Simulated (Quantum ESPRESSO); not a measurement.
## CaF2 (Fluorite): a worked LO-TO splitting

Aim: work out the LO frequency and the static dielectric constant of CaF2 (Fluorite) from one linear-response run, then check them.

Main program and level: Quantum ESPRESSO 7.5; DFT PBE, scalar-relativistic, plane waves, GBRV ultrasoft pseudopotentials.

**1. Set-up**

Symmetry: Fm-3m, No. 225, cubic system. The conventional cell has a = 5.509 Å, b = 5.509 Å, c = 5.509 Å, α = 90.00°, β = 90.00°, γ = 90.00°. Nearest to Ca lie 8 F at 2.39 Å. Nearest to F lie 4 Ca at 2.39 Å. Farther neighbours and most contacts between anions are not listed.

Coordinates:

```
Ca F
1.0
    -2.75469    0.00000    2.75469
     0.00000    2.75469    2.75469
    -2.75469    2.75469    0.00000
Ca F
1 2
Direct
  0.00000 0.00000 0.00000
  0.75000 0.75000 0.75000
  0.25000 0.25000 0.25000
```

This is the cell after its relaxation at this level of theory, not the database cell from which that began.

**2. What the response run gave**

A linear-response run on the relaxed cell, with the response to an electric field; only its zone-centre results are used. Cutoff 55 Ry, k mesh 8×8×8.

The log of the run:

```text
[banners, grids, parts of the stress and lines that vanish by symmetry left out]
Program PHONON v.7.5
     Reading xml data from directory:

[...]
Exchange-correlation= PBE
                           (   1   4   3   4   0   0   0)
[...]
kinetic-energy cut-off    =      55.0000  Ry
     charge density cut-off    =     440.0000  Ry
     convergence threshold     =      1.0E-18
[...]
Exchange-correlation= PBE
                           (   1   4   3   4   0   0   0)
[...]
q = (   0.0000000   0.0000000   0.0000000 )
     49 Sym.Ops. (with q -> -q+G )
     G cutoff =  604.0403  (  44039 G-vectors)     FFT grid: ( 50, 50, 50)
     G cutoff =  302.0201  (  15593 G-vectors)  smooth grid: ( 36, 36, 36)
     number of k points=    29
[...]
Mode symmetry, O_h (m-3m)  point group:
[...]
Dielectric constant
[...]
End of electric fields calculation
          Dielectric constant in cartesian axis
          (       2.255664122       0.000000000       0.000000000 )
          (       0.000000000       2.255664122      -0.000000000 )
          (       0.000000000      -0.000000000       2.255664122 )
          Effective charges (d Force / dE) in cartesian axis without acoustic sum rule applied (asr)
           atom    1  Ca    Mean Z*:        2.36158
      Ex  (        2.36158       -0.00000       -0.00000 )
      Ey  (       -0.00000        2.36158        0.00000 )
      Ez  (       -0.00000        0.00000        2.36158 )
           atom    2  F     Mean Z*:       -1.17906
      Ex  (       -1.17906       -0.00000       -0.00000 )
      Ey  (       -0.00000       -1.17906        0.00000 )
      Ez  (       -0.00000        0.00000       -1.17906 )
           atom    3  F     Mean Z*:       -1.17906
      Ex  (       -1.17906       -0.00000       -0.00000 )
      Ey  (       -0.00000       -1.17906        0.00000 )
      Ez  (       -0.00000        0.00000       -1.17906 )
          Effective charges Sum: Mean:        0.00345
[...]
Effective charges (d Force / dE) in cartesian axis with asr applied:
           atom    1  Ca    Mean Z*:        2.36043
[...]
atom    2  F     Mean Z*:       -1.18022
[...]
atom    3  F     Mean Z*:       -1.18022
[...]
Representation #   1 modes #   1   2   3
[...]
End of self-consistent calculation
     Convergence has been achieved
     Representation #   2 modes #   4   5   6
[...]
End of self-consistent calculation
     Convergence has been achieved
     Representation #   3 modes #   7   8   9
[...]
End of self-consistent calculation
     Convergence has been achieved
[...]
Dielectric constant in cartesian axis
          (       2.255664122       0.000000000       0.000000000 )
          (       0.000000000       2.255664122      -0.000000000 )
          (       0.000000000      -0.000000000       2.255664122 )
          Effective charges (d Force / dE) in cartesian axis without acoustic sum rule applied (asr)
           atom    1  Ca    Mean Z*:        2.36158
      Ex  (        2.36158       -0.00000       -0.00000 )
      Ey  (       -0.00000        2.36158        0.00000 )
      Ez  (       -0.00000        0.00000        2.36158 )
           atom    2  F     Mean Z*:       -1.17906
      Ex  (       -1.17906       -0.00000       -0.00000 )
      Ey  (       -0.00000       -1.17906        0.00000 )
      Ez  (       -0.00000        0.00000       -1.17906 )
           atom    3  F     Mean Z*:       -1.17906
      Ex  (       -1.17906       -0.00000       -0.00000 )
      Ey  (       -0.00000       -1.17906        0.00000 )
      Ez  (       -0.00000        0.00000       -1.17906 )
          Effective charges Sum: Mean:        0.00345
[...]
Effective charges (d Force / dE) in cartesian axis with asr applied:
           atom    1  Ca    Mean Z*:        2.36043
[...]
atom    2  F     Mean Z*:       -1.18022
[...]
atom    3  F     Mean Z*:       -1.18022
[...]
q = (    0.000000000   0.000000000   0.000000000 )
[...]
freq (    1) =       0.094488 [THz] =       3.151774 [cm-1]
     freq (    2) =       0.094488 [THz] =       3.151774 [cm-1]
     freq (    3) =       0.094488 [THz] =       3.151774 [cm-1]
     freq (    4) =       6.865403 [THz] =     229.005209 [cm-1]
     freq (    5) =       6.865403 [THz] =     229.005209 [cm-1]
     freq (    6) =       6.865403 [THz] =     229.005209 [cm-1]
     freq (    7) =       9.176150 [THz] =     306.083431 [cm-1]
     freq (    8) =       9.176150 [THz] =     306.083431 [cm-1]
     freq (    9) =       9.176150 [THz] =     306.083431 [cm-1]
[...]
Mode symmetry, O_h (m-3m)  point group:
     freq (   1-   3) =          3.2  [cm-1]   --> T_1u G_15  G_4- I
     freq (   4-   6) =        229.0  [cm-1]   --> T_1u G_15  G_4- I
     freq (   7-   9) =        306.1  [cm-1]   --> T_2g G_25' G_5+ R

   JOB DONE.
```

| quantity | value |
| --- | --- |
| cell volume Ω (Å³) | 41.807 |
| mass of Ca (u) | 40.078 |
| mass of F (u) | 18.998 |
| Born charge of Ca, raw (e) | 2.362 |
| Born charge of F, raw (e) | -1.179 |
| ε∞ | 2.256 |
| ω(TO) after the sum rule (cm⁻¹) | 229.0 |

**3. The calculation**

The charges must sum to zero over the cell; taking off their mean, 0.001 e, leaves Z* = 2.360 e on Ca. In the polar mode Ca moves against the two F, so the reduced mass is μ = 40.08 × 38.00 / 78.07 = 19.505 u.

A longitudinal wave builds up a field that adds to the restoring force: ω(LO)² = ω(TO)² + 4π Z*² / (μ Ω ε∞), in Hartree atomic units. With μ = 35555 electron masses and Ω = 282.13 bohr³ the second term is 3.0944e-06 Ha², or 149055 cm⁻² (1 Ha = 219474.6 cm⁻¹).

So ω(LO) = √(52432 + 149055) = 448.9 cm⁻¹, and by the Lyddane-Sachs-Teller relation ε₀ = ε∞ (ω(LO)/ω(TO))² = 8.67.

**4. Check against the program**

The analysis program adds the same non-analytic term to the full matrix, here for q along (1 0 0).

The log of the run:

```text
[banners, grids, parts of the stress and lines that vanish by symmetry left out]
[banner, memory and clock lines left out]
Program DYNMAT v.7.5

     Reading Dynamical Matrix from file g.dyn
     ...Force constants read
     ...epsilon and Z* read

     Polarizability (A^3 units)
     multiply by 0.704943 for Clausius-Mossotti correction
         4.177452    0.000000    0.000000
         0.000000    4.177452   -0.000000
         0.000000   -0.000000    4.177452

     IR activities are in (D/A)^2/amu units

# mode   [cm-1]    [THz]      IR
    1     -0.00   -0.0000    0.0000
    2     -0.00   -0.0000    0.0000
[...]
8    306.05    9.1753    0.0000
    9    448.87   13.4568    6.5904

[end of the log left out, with the tail of the file of modes that dynmat.x writes under the same name]
```

ε₀ comes from the program's run without a direction of q.

| quantity | by hand | program |
| --- | --- | --- |
| ω(LO) (cm⁻¹) | 448.9 | 448.9 |
| ε₀ | 8.67 | 8.67 |

**5. What came out**

```
TO mode                    : 229.0 cm⁻¹
LO mode                    : 448.9 cm⁻¹
static dielectric constant : 8.668
```

The LO mode of CaF2 (Fluorite) lies at 449 cm⁻¹, 220 cm⁻¹ above the TO mode; the formula meets the program within 0.1 cm⁻¹, as it must for a cubic crystal with one polar mode. ω(LO)² − ω(TO)² goes with Z*²/ε∞: an error of 5 % in ε∞ would move the LO mode by 8.0 cm⁻¹, and semilocal functionals tend to overestimate ε∞. These are harmonic values at zero temperature, at the volume of this functional, for the structure held cubic; stability elsewhere in the zone is no part of this calculation.

Wall times in the study that this comes from, which may hold more runs than are used here (PBE, CaF2, 3 atoms, k-mesh 8×8×8, cutoff 55 Ry), on shared hosts:

| program | run | hardware | runs | wall time |
| --- | --- | --- | --- | --- |
| Quantum ESPRESSO's pw.x | SCF | 4 MPI ranks of Arm Neoverse V2 | 1 | 6.8 s |
| Quantum ESPRESSO's ph.x | phonons by linear response | 4 MPI ranks of Arm Neoverse V2 | 1 | 2.1 min |
| Quantum ESPRESSO's dynmat.x | zone-centre modes, IR and Raman | 1 thread of Arm Neoverse V2 | 2 | 0.47 s each |

Each time is that of one step. Some steps read the files of earlier runs, which need not all be listed here.

[Host names and launcher messages were left out of these logs when they were recorded.]

[Logs are printed without paths, hosts, clocks, repeated set-up lines and the standing remarks that a program may print on its own settings, such as how far it seeks lower states.]

[Hosts, paths, dates, database ids (printed as entryN), source tags and the programs' standing remarks are cut or masked in the printed files.]
